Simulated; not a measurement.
# Bilayer T-TaSe2: surface electronic structure

How far below the vacuum do the levels of bilayer T-TaSe2 lie, and where along the normal do they sit? The plain 1×1 cell leaves out the charge-density wave that the real sheet forms.

Main program and level: unnamed code; DFT, PBEsol, plane-wave PAW, default files, scalar-relativistic, in the first sound run; inputs show where later runs differ.

The database entry behind the starting cell has ideal inner coordinates that were not refined, so it need not match the best structure at ambient conditions.

### 1. The structure

The structure is trigonal, space group R-3m (No. 166). Conventional cell: a = 3.437 Å, b = 3.437 Å, c = 19.210 Å, α = 90.00°, β = 90.00°, γ = 120.00°. Nearest to Ta lie 6 Se at 2.55 Å. Nearest to Se lie 3 Ta at 2.55 Å. Farther neighbours and most contacts between anions are not listed.

### 2. The crystal that the slab is cut from

The crystal itself, as given and without relaxation, is the reference for what the surface changes.

Contents of input.yaml:

```yaml
crystal:
  lattice:
    - [1.7185, 0.9921764376, 6.4033333333]
    - [-1.7185, 0.9921764376, 6.4033333333]
    - [0.0, -1.9843528752, 6.4033333333]
  atoms:
    - { symbol: Ta, position: [0.0, 0.0, 0.0] }
    - { symbol: Se, position: [0.75, 0.75, 0.75] }
    - { symbol: Se, position: [0.25, 0.25, 0.25] }
kpoints:
  mp_grid: { grid: [8, 8, 8] }
scf:
  occupations: { method: fermi_dirac, width: 0.02 }
  n_extra_bands: 4
hamiltonian:
  xc: pbesol
  pseudopotentials: { kind: paw }
output:
  forces: true
  stress: true
```

Launch:

```bash
> dft run input.yaml --threads 2 --pin off --max-ram 6144MiB --backend cpu --events-out ev --progress --plain --runs-dir out
```

Numbers of over 12 decimals in the logs are rounded to 6 here.

What it wrote:

```text
basis.fft_grid_basis auto: the FFT boxes are laid along the combinations [[1, 0, -1], [0, 1, -1], [0, 0, 1]] of the cell's own vectors, 3.437, 3.437 and 6.704 Å long. The dense box has 24×24×45 points. Along the cell's own vectors, as sized, it would have 45×45×45, 3.52 times as many. Of the 12 symmetry operations that the crystal satisfies within crystal.symmetry.tolerance (time reversal apart; of a slab, those that [...]
scf.n_extra_bands = 4 over 23 filled bands (N_el = 45.0): the run solves 27 bands
Engine: dft, aarch64-unknown-linux-gnu
Pseudopotentials: kind: paw
Pseudopotential: Ta, paw, valence charge 13, recommended cutoff 420 eV (normal), Ta.paw
Pseudopotential: Se, paw, valence charge 16, recommended cutoff 420 eV (normal), Se.paw
Functional definition: PBEsol
  exchange = pbesol_x
  correlation = pbesol_c
Crystal: 3 atoms, lattice volume = 65.508 Å³
Basis set: ecut = 420 eV, 1287 PW (Γ), FFT grids on a1−a3, a2−a3, a3, exchange–correlation on 48×48×90 points (8 copies of the dense FFT grid, shifted against one another)
Bands: 27, of which v1, the nominal top of the filled ones, is band 23 counted from 1 (22 counted from 0)
Symmetry: 12 space group operations
Space group: R-3m (ITA 166), of the structure as read, at distance tolerance 4.0e-5 Å
k-points: 65 of 512
Non-local potential: Ta, projectors of the file, l = 0: 3, l = 1: 2, l = 2: 2, l = 3: 1
Non-local potential: Se, projectors of the file, l = 0: 2, l = 1: 2, l = 2: 3, l = 3: 1
PAW form: soft (Blöchl's): semilocal exchange-correlation on the pseudo side does not see the compensation charge
PAW frozen core: Ta, regenerated for the run's functional, and the local potential with it (the file was generated under x = pbe(κ = 0.804, μ = 0.219515), c = pbe(β = 0.066725))
PAW frozen core: Se, regenerated for the run's functional, and the local potential with it (the file was generated under x = pbe(κ = 0.804, μ = 0.219515), c = pbe(β = 0.066725))
PAW one-centre angular grid: Ta, 590 points (default); XC on 64 Gauss nodes
PAW one-centre angular grid: Se, 590 points (default); XC on 64 Gauss nodes
Initial density: superposition of atomic densities (neutral atoms: chi_scale 0, normalization atom), corrected by the library's trained network
Initial wavefunctions: pseudopotential atomic-orbital guess
Functional: x = pbesol(κ = 0.804, μ = 0.123457), c = pbesol(β = 0.046)
SCF iter   1: F=—  HF=-20657.269933 eV  |F-HF|=—  |Δ(HF+E_count)|=         —  Δρ=2.70e-3  dr2=4.98e-3  ethr=1.77e-3  ⟨swp⟩=6.2  Hψ=7275  notcnv=0
preconditioner: auto → LDOS  [metal: Δε(μ)=0.021 eV  Ē_g=8.541 eV  σ=0.020 eV  W_gap=0.24  n_scr=22 (ndim 8)  ℏωp=18.9 eV  f_vac=0.064  D(μ)=3.65/eV (n_scr^D=36)  β→1.0]
SCF iter   2: F=—  HF=-20657.269723 eV  |F-HF|=—  |Δ(HF+E_count)|=   2.10e-4  Δρ=8.10e-4  dr2=3.64e-4  ethr=1.11e-5  ⟨swp⟩=2.0  Hψ=3962  notcnv=0  defer=9
SCF iter   3: F=—  HF=-20657.269458 eV  |F-HF|=—  |Δ(HF+E_count)|=   2.65e-4  Δρ=4.90e-4  dr2=3.16e-4  ethr=8.09e-7  ⟨swp⟩=2.0  Hψ=3378  notcnv=0  defer=9
SCF iter   4: F=—  HF=-20657.269369 eV  |F-HF|=—  |Δ(HF+E_count)|=   8.90e-5  Δρ=2.30e-4  dr2=4.61e-5  ethr=7.01e-7  ⟨swp⟩=2.4  Hψ=3167  notcnv=0  defer=9
SCF iter   5: F=—  HF=-20657.269361 eV  |F-HF|=—  |Δ(HF+E_count)|=   7.33e-6  Δρ=7.16e-5  dr2=5.68e-6  ethr=1.02e-7  ⟨swp⟩=2.0  Hψ=3060  notcnv=0  defer=9
SCF iter   6: F=—  HF=-20657.269360 eV  |F-HF|=—  |Δ(HF+E_count)|=   1.01e-6  Δρ=1.48e-5  dr2=3.99e-7  ethr=1.26e-8  ⟨swp⟩=2.2  Hψ=2192  notcnv=0  defer=9
SCF iter   7: F=-20657.269360 eV  HF=-20657.269360 eV  |F-HF|=9.42e-10  |Δ(HF+E_count)|=   6.33e-8  Δρ=4.18e-6  dr2=1.23e-8  ethr=2.22e-10  ⟨swp⟩=4.8  Hψ=6431  notcnv=0
SCF 1 converged in 7 iterations: F = -20657.269360 eV  dr2 = 1.23e-8
  greatest PAW one-centre occupation: 1.000 electrons in one spin orbital (limit 2), on the Se atom at site 2 (counted from 0), in its partial waves of l = 2
SCF converged after 7 iterations
Free energy (F): -20657.269360 eV
Harris-Foulkes:  -20657.269360 eV  (|F-HF|=9.42e-10)
Internal energy: -20657.264816 eV  (E = F + TS)
E sigma→0 (E₀):  -20657.267088 eV
Entropy (-TS):   -0.004544 eV (-1.515 meV/atom)
Fermi energy:    11.703577 eV
--- Per-component energies (eV) ---
  E_band       = -877.596088
  E_kinetic    = 606.610601
  E_local      = -5760.220401  (includes V_loc(G=0)·N_el)
  E_nonlocal   = -1168.196346
  E_hartree    = 2762.904978
  E_xc         = -425.414821
  E_vxc        = -402.281757  (∫ρ·V_xc dr)
  E_paw        = -12008.100325  (= ΣΔE_a)
  E_vpaw       = 320.686515  (= ΣTr[D̂ρ^β])
  E_aug_tail   = -0.001014  (compensation charges beyond the density's cutoff)
  E_ewald      = -4667.078034
  E_core_change = 2.230547  (= ΣΔE_core)
  E_smearing   = -0.004544  (= −TS)
  E_closure    = 0.000000  (closes the sum)
  Σ components = -20657.269360   (vs F -20657.269360, Δ=0.00e0)
--- Forces (eV/Å), atoms counted from 1 ---
  atom   1  Ta     0.00000000     0.00000000     0.00000000
  atom   2  Se     0.00000000     0.00000000     0.88713858
  atom   3  Se    -0.00000000    -0.00000000    -0.88713858
  max |Σ_I F_I| component: 1.11e-16 eV/Å
--- Stress (GPa, compression-positive) ---
        2.725636       0.000000       0.000000
        0.000000       2.725636       0.000000
        0.000000       0.000000       6.609247
  P = ⅓ Tr σ = 4.0202 GPa (40.202 kbar)
```

The job ended after 2.3 s (2 threads of Arm Neoverse V2, shared host; peak memory 0.39 GiB; 4.4 s of CPU time).

Numbers from this step:

* free energy: -20657.2694 eV
* energy at zero smearing: -20657.2671 eV
* smearing term TS: 0.004544 eV
* Fermi energy: 11.70 eV
* symmetry operations: 12
* pressure: 4.020 GPa

Forces of up to 0.89 eV/Å remain, so this geometry is not at rest at this level. At 4.0 GPa the cell is away from the equilibrium volume of this level: left free, it would expand.

### 3. Relaxing the atoms

System of this step: TaSe2. The cell holds 6 atoms: 4 Se and 2 Ta. Its edges and angles: a = 3.437 Å, b = 3.437 Å, c = 24.605 Å, α = 90.0°, β = 90.0°, γ = 120.0°. It derives from TaSe2. How the cell was made: sheets cut from a layered crystal; 2 sheets. Regions: L1, 1 atom (1 Se); L2, 1 atom (1 Ta); L3, 1 atom (1 Se); rest, 3 atoms (2 Se and 1 Ta). Vacuum lies along c.

Levels and vacuum steps follow bond lengths, so the atoms are relaxed first. A dispersion term is on, which sets the spacing of the sheets.

Contents of input.yaml:

```yaml
crystal:
  lattice:
    - [3.437, 0.0, 0.0]
    - [-1.7185, 2.976529313, 0.0]
    - [0.0, 0.0, 24.605]
  atoms:
    - { symbol: Se, position: [0.0, 0.0, 0.695183906] }
    - { symbol: Ta, position: [0.333333333, 0.666666667, 0.630122604] }
    - { symbol: Se, position: [0.666666667, 0.333333333, 0.565061302] }
    - { symbol: Se, position: [0.333333333, 0.666666667, 0.434938698] }
    - { symbol: Ta, position: [0.666666667, 0.333333333, 0.369877396] }
    - { symbol: Se, position: [0.0, 0.0, 0.304816094] }
kpoints:
  mp_grid: { grid: [6, 6, 1] }
scf:
  occupations: { method: fermi_dirac, width: 0.02 }
  n_extra_bands: 8
hamiltonian:
  xc: pbesol
  pseudopotentials: { kind: paw }
  dispersion: d3bj
output:
  forces: true
  write_potential: true
  volumetric_format: []
relax:
  f_tol: 0.03
  max_steps: 45
```

What it wrote:

```text
[...]
Crystal: 6 atoms, lattice volume = 251.717 Å³
Basis set: ecut = 420 eV, 4871 PW (Γ), exchange–correlation on 48×48×360 points (8 copies of the dense FFT grid, shifted against one another)
Bands: 53, of which v1, the nominal top of the filled ones, is band 45 counted from 1 (44 counted from 0)
Symmetry: 12 space group operations
[...]
k-points: 7 of 36
[...]
SCF iter   1: F=—  HF=-41316.514456 eV  |F-HF|=—  |Δ(HF+E_count)|=         —  Δρ=3.02e-3  dr2=5.10e-2  ethr=1.77e-3  ⟨swp⟩=8.6  Hψ=1400  notcnv=0  defer=1
[...]
SCF iter   6: F=-41316.503605 eV  HF=-41316.503610 eV  |F-HF|=5.29e-6  |Δ(HF+E_count)|=   2.44e-6  Δρ=1.58e-5  dr2=6.71e-6  ethr=2.50e-8  ⟨swp⟩=12.3  Hψ=3530  notcnv=0
SCF 1 converged in 6 iterations: F = -41316.503605 eV  dr2 = 6.71e-6
[...]
relax step   1: F+E_penalty+E_count = -41316.50360480 eV  Δ(F+E_penalty+E_count) = +0.000e0 eV  max|allowed force component| = 7.822e-1 eV/Å  Δτ_max = 0.0000 Å  (6 SCF iters, dr2 threshold 2.25e-5 eV, accepted)
[...]
iter 1 solved again at ethr=2.51e-4 eV; its pass at ethr=3.10e-3 eV (dr2=2.26e-1 eV) is discarded
[...]
SCF iter   8: F=-41316.553649 eV  HF=-41316.553653 eV  |F-HF|=3.92e-6  |Δ(HF+E_count)|=   4.78e-6  Δρ=2.12e-5  dr2=4.60e-6  ethr=4.25e-8  ⟨swp⟩=12.1  Hψ=3428  notcnv=0
SCF 2 converged in 8 iterations: F = -41316.553649 eV  dr2 = 4.60e-6
relax step   2: F+E_penalty+E_count = -41316.55364938 eV  Δ(F+E_penalty+E_count) = -5.004e-2 eV  max|allowed force component| = 6.541e-1 eV/Å  Δτ_max = 0.1940 Å  (8 SCF iters, dr2 threshold 3.82e-5 eV, accepted)
SCF iter   1: F=—  HF=-41316.652194 eV  |F-HF|=—  |Δ(HF+E_count)|=         —  Δρ=7.99e-3  dr2=1.89e-1  ethr=3.07e-3  ⟨swp⟩=6.0  Hψ=864  notcnv=0
[...]
SCF iter   7: F=-41316.616345 eV  HF=-41316.616361 eV  |F-HF|=1.59e-5  |Δ(HF+E_count)|=   1.65e-5  Δρ=3.68e-5  dr2=2.00e-5  ethr=2.97e-8  ⟨swp⟩=12.1  Hψ=3683  notcnv=0
SCF 3 converged in 7 iterations: F = -41316.616345 eV  dr2 = 2.00e-5
relax step   3: F+E_penalty+E_count = -41316.61634515 eV  Δ(F+E_penalty+E_count) = -6.270e-2 eV  max|allowed force component| = 1.597e-1 eV/Å  Δτ_max = 0.1917 Å  (7 SCF iters, dr2 threshold 2.67e-5 eV, accepted)
[...]
relax step   4: F+E_penalty+E_count = -41316.62540539 eV  Δ(F+E_penalty+E_count) = -9.060e-3 eV  max|allowed force component| = 3.733e-2 eV/Å  Δτ_max = 0.0701 Å  (8 SCF iters, dr2 threshold 1.59e-6 eV, accepted)
SCF iter   1: F=—  HF=-41316.625670 eV  |F-HF|=—  |Δ(HF+E_count)|=         —  Δρ=1.74e-4  dr2=8.06e-5  ethr=1.08e-6  ⟨swp⟩=2.0  Hψ=644  notcnv=0  defer=14
[...]
SCF iter   6: F=-41316.625562 eV  HF=-41316.625562 eV  |F-HF|=2.88e-9  |Δ(HF+E_count)|=   3.26e-9  Δρ=1.78e-6  dr2=3.17e-8  ethr=1.11e-10  ⟨swp⟩=9.1  Hψ=2556  notcnv=0
SCF 5 converged in 6 iterations: F = -41316.625562 eV  dr2 = 3.17e-8
relax step   5: F+E_penalty+E_count = -41316.62556227 eV  Δ(F+E_penalty+E_count) = -1.569e-4 eV  max|allowed force component| = 6.455e-4 eV/Å  Δτ_max = 0.0049 Å  (6 SCF iters, accepted)
NSCF: frozen V_eff on 7 k-points
the band table was solved once a step of the walk had ended and its energy, with any forces and stress, was formed, with the checks that follow a solve (1817 applications of the Hamiltonian). They found nothing against the state; the energy, forces and stress were not computed again (output.eigenvalues in the input reference)
WARN: The output density's exchange-correlation potential varies sharply where the density is thin. Do not read a vacuum level from v_tot or v_xc, or from such a field of the output density. On a cell that repeats whose density bears no net charge and no dipole along the vacuum's axis use v_es (v_loc + v_h of the components); under efield.dipole_correction with no amplitude use v_es + v_field, which holds any externa [...]
SCF converged after 6 iterations
Free energy (F): -41316.625562 eV
[...]
Internal energy: -41316.614755 eV  (E = F + TS)
E sigma→0 (E₀):  -41316.620159 eV
Entropy (-TS):   -0.010807 eV (-1.801 meV/atom)
Fermi energy:    3.877709 eV
[...]
--- Forces (eV/Å), atoms counted from 1 ---
  atom   1  Se     0.00000000     0.00000000     0.00049005
  atom   2  Ta     0.00000000    -0.00000000     0.00025266
  atom   3  Se     0.00000000    -0.00000000    -0.00064548
  atom   4  Se     0.00000000     0.00000000     0.00064548
  atom   5  Ta    -0.00000000     0.00000000    -0.00025266
  atom   6  Se     0.00000000     0.00000000    -0.00049005
  max |Σ_I F_I| component: 2.31e-18 eV/Å
--- Band table (eV; the first three rows and the last of 7) ---
  k-point 0: bands = [... 41 lower, 3.7566, 3.8055, 3.9186, 3.9186, 4.0641, 4.0641, 4.0844, 4.0844, ... 4 higher]
  k-point 1: bands = [... 41 lower, 2.3834, 2.6149, 2.7518, 3.6161, 3.8022, 4.8143, 5.1293, 5.2667, ... 4 higher]
  k-point 2: bands = [... 41 lower, 1.4903, 2.2264, 2.4337, 2.7823, 3.0981, 5.6024, 5.7724, 5.8788, ... 4 higher]
  k-point 6: bands = [... 41 lower, 0.4801, 0.9150, 0.9150, 4.9579, 5.2708, 5.2708, 5.3756, 5.3756, ... 4 higher]
--- Relaxed structure (5 steps of the walk, 5 accepted, 0 SCFs on fresh bases) ---
  F+E_penalty+E_count = -41316.62556227 eV   max|allowed force component| = 6.455e-4 eV/Å
  atoms:
    - { symbol: Se, position: [-4.026412831479415e-18, 0, 0.690797] }
    - { symbol: Ta, position: [0.333333, 0.666667, 0.623430] }
    - { symbol: Se, position: [0.666667, 0.333333, 0.556406] }
    - { symbol: Se, position: [0.333333, 0.666667, 0.443594] }
    - { symbol: Ta, position: [0.666667, 0.333333, 0.376570] }
    - { symbol: Se, position: [4.026412831479415e-18, 0, 0.309203] }
```

It took 10 s on 2 threads; peak memory 0.55 GiB; 19 s of CPU time.

The steps of the relaxation:

| step | energy less that of the first step (eV) | largest force component (eV/Å) |
| --- | --- | --- |
| 1 | 0.0000 | 0.7822 |
| 2 | -0.0500 | 0.6541 |
| 3 | -0.1127 | 0.1597 |
| 4 | -0.1218 | 0.0373 |
| 5 | -0.1220 | 0.0006 |

Forces are held to the 12 operations that the run works with; a distortion that breaks them can't arise in this run.

The atoms that moved most (Å):

| atom | dx | dy | dz | length |
| --- | --- | --- | --- | --- |
| Se3 | 0.000 | 0.000 | -0.213 | 0.213 |
| Se4 | 0.000 | 0.000 | 0.213 | 0.213 |
| Ta5 | 0.000 | 0.000 | 0.165 | 0.165 |
| Ta2 | 0.000 | 0.000 | -0.165 | 0.165 |
| Se6 | 0.000 | 0.000 | 0.108 | 0.108 |
| Se1 | 0.000 | 0.000 | -0.108 | 0.108 |

Final coordinates:

```cif
data_structure
_symmetry_space_group_name_H-M 'P 1'
_symmetry_Int_Tables_number 1
_cell_length_a 3.4370
_cell_length_b 3.4370
_cell_length_c 24.6050
_cell_angle_alpha 90.000
_cell_angle_beta 90.000
_cell_angle_gamma 120.000
_cell_volume 251.72
loop_
_atom_site_label
_atom_site_type_symbol
_atom_site_fract_x
_atom_site_fract_y
_atom_site_fract_z
_atom_site_occupancy
Se1 Se 0.00000 0.00000 0.69080 1
Ta2 Ta 0.33333 0.66667 0.62343 1
Se3 Se 0.66667 0.33333 0.55641 1
Se4 Se 0.33333 0.66667 0.44359 1
Ta5 Ta 0.66667 0.33333 0.37657 1
Se6 Se 0.00000 0.00000 0.30920 1
```

This step gave:

| Item | Value |
| --- | --- |
| free energy | -41316.6256 eV |
| energy at zero smearing | -41316.6202 eV |
| smearing term TS | 0.01081 eV |
| Fermi energy | 3.878 eV |
| work function, upper face | 4.712 eV |
| work function, lower face | 4.712 eV |

The relaxation ends 20 meV an atom lower, with a largest force component of 6.4e-4 eV/Å.

### 4. Layer-resolved bands, DOS and potential

This is the main run. States are solved along the surface zone's path and weighed by where they lie along the normal, since photoemission sees the top layers.

Contents of input.yaml:

```yaml
crystal:
  lattice:
    - [3.4370000001, 0.0, 0.0]
    - [-1.7185000001, 2.9765293129, 0.0]
    - [0.0, 0.0, 24.605]
  atoms:
    - { symbol: Se, position: [0.0, 0.0, 0.6907966309] }
    - { symbol: Ta, position: [0.3333333333, 0.6666666667, 0.623430023] }
    - { symbol: Se, position: [0.6666666667, 0.3333333333, 0.5564062741] }
    - { symbol: Se, position: [0.3333333333, 0.6666666667, 0.4435937259] }
    - { symbol: Ta, position: [0.6666666667, 0.3333333333, 0.376569977] }
    - { symbol: Se, position: [0.0, 0.0, 0.3092033691] }
kpoints:
  mp_grid: { grid: [12, 12, 1] }
scf:
  occupations: { method: fermi_dirac, width: 0.02 }
  n_extra_bands: 9
hamiltonian:
  xc: pbesol
  pseudopotentials: { kind: paw }
output:
  forces: true
  write_potential: true
  volumetric_format: []
  efg: { contact_densities: true }
  dos:
    projected: true
    de: 0.05
    e_range: [-30, 12]
    method: { smearing: { sigma: 0.12, scheme: gaussian } }
  eigenstates:
    kpoints:
      - [0.33333333, 0.33333333, 0.0]
      - [0.31666667, 0.31666667, 0.0]
      - [0.3, 0.3, 0.0]
      - [0.28333333, 0.28333333, 0.0]
      - [0.26666667, 0.26666667, 0.0]
      - [0.25, 0.25, 0.0]
      # [... 40 more points ...]
      - [0.36666667, 0.26666667, 0.0]
      - [0.35, 0.3, 0.0]
    e_range: [-8.0, 6.0]
    unfold:
      supercell_matrix: [[1, 0, 0], [0, 1, 0], [0, 0, 1]]
      layers:
        axis: 3
        edges: [0.146635, 0.410082, 0.410182, 0.589818, 0.589918, 0.853364]
```

What it wrote:

```text
[...]
Ta: output.efg is read without spin–orbit coupling, which moves field gradients at and beside such atoms by some per cent and up to a factor of two; PAW files take it under magnetization.noncollinear and magnetization.spin_orbit
[...]
Crystal: 6 atoms, lattice volume = 251.717 Å³
Basis set: ecut = 420 eV, 4871 PW (Γ), exchange–correlation on 48×48×360 points (8 copies of the dense FFT grid, shifted against one another)
Bands: 54, of which v1, the nominal top of the filled ones, is band 45 counted from 1 (44 counted from 0)
Symmetry: 12 space group operations
[...]
k-points: 19 of 144
[...]
SCF iter   1: F=—  HF=-41314.593090 eV  |F-HF|=—  |Δ(HF+E_count)|=         —  Δρ=2.34e-3  dr2=2.38e-2  ethr=1.77e-3  ⟨swp⟩=8.1  Hψ=3949  notcnv=0  defer=2
[...]
SCF iter   7: F=-41314.587898 eV  HF=-41314.587898 eV  |F-HF|=1.48e-8  |Δ(HF+E_count)|=   1.74e-7  Δρ=1.23e-6  dr2=5.22e-9  ethr=1.11e-10  ⟨swp⟩=17.4  Hψ=7815  notcnv=0
SCF 1 converged in 7 iterations: F = -41314.587898 eV  dr2 = 5.22e-9
[...]
SCF converged after 7 iterations
Free energy (F): -41314.587898 eV
[...]
Internal energy: -41314.583548 eV  (E = F + TS)
E sigma→0 (E₀):  -41314.585723 eV
Entropy (-TS):   -0.004350 eV (-0.725 meV/atom)
Fermi energy:    3.817818 eV
[...]
--- Forces (eV/Å), atoms counted from 1 ---
  atom   1  Se    -0.00000000    -0.00000000     0.02048931
  atom   2  Ta     0.00000000    -0.00000000     0.10540980
  atom   3  Se     0.00000000    -0.00000000     0.14509337
  atom   4  Se    -0.00000000     0.00000000    -0.14509337
  atom   5  Ta     0.00000000     0.00000000    -0.10540980
  atom   6  Se     0.00000000     0.00000000    -0.02048931
  max |Σ_I F_I| component: 1.04e-17 eV/Å
--- PAW observables at the nuclei: V_zz in 10²¹ V/m², potentials from the cell's mean, atoms counted from 1 ---
  atom   1  Se V_zz =    -4.028508   η = 0.0000   by run symmetry: allowed
            electrostatic potential = -4705.493465 V   contact ρ = 262400.916544 e/Å³
  atom   2  Ta V_zz =   -18.968561   η = 0.0000   by run symmetry: allowed
            electrostatic potential = -14480.190785 V   contact ρ = 8144148.498260 e/Å³
  atom   3  Se V_zz =    -0.839552   η = 0.0000   by run symmetry: allowed
            electrostatic potential = -4705.405025 V   contact ρ = 262401.843762 e/Å³
  atom   4  Se V_zz =    -0.839552   η = 0.0000   by run symmetry: allowed
            electrostatic potential = -4705.405025 V   contact ρ = 262401.843762 e/Å³
  atom   5  Ta V_zz =   -18.968561   η = 0.0000   by run symmetry: allowed
            electrostatic potential = -14480.190785 V   contact ρ = 8144148.498260 e/Å³
  atom   6  Se V_zz =    -4.028508   η = 0.0000   by run symmetry: allowed
            electrostatic potential = -4705.493465 V   contact ρ = 262400.916544 e/Å³
--- Band table (eV; the first three rows and the last of 19) ---
  k-point 0: bands = [... 41 lower, 3.7632, 3.8007, 3.9271, 3.9271, 4.0671, 4.0671, 4.0860, 4.0860, ... 5 higher]
  k-point 1: bands = [... 41 lower, 2.8653, 3.1898, 3.3161, 3.8261, 4.0892, 4.5328, 4.6104, 4.7125, ... 5 higher]
  k-point 2: bands = [... 41 lower, 2.3895, 2.6217, 2.7586, 3.6155, 3.8000, 4.8172, 5.1341, 5.2720, ... 5 higher]
  k-point 18: bands = [... 41 lower, 0.4935, 0.9158, 0.9158, 4.9591, 5.2755, 5.2755, 5.3773, 5.3773, ... 5 higher]
```

Wall time 18 s (2 threads); peak memory 0.75 GiB.

Numbers from this step:

```
free energy                                    : -41314.5879 eV
energy at zero smearing                        : -41314.5857 eV
smearing term TS                               : 0.004350 eV
Fermi energy                                   : 3.818 eV
zero of energy                                 : Fermi level
share of occupied states in no projected shell : 0.0102 of the occupied states in the window
DOS at the Fermi level                         : 3.398 states/eV/cell
work function, upper face                      : 4.767 eV
work function, lower face                      : 4.767 eV
```

(Continued in part 2 of 3.)

[Logs are printed without paths, hosts, clocks, repeated set-up lines and the standing remarks that a program may print on its own settings, such as how far it seeks lower states.]

[Hosts, paths, dates, database ids (printed as entryN), source tags and the programs' standing remarks are cut or masked in the printed files.]

[Maps of the electrostatic potential energy from the program leave out the sawtooth potential of an applied field or a dipole correction, so their vacuum need not be flat; work functions include it.]
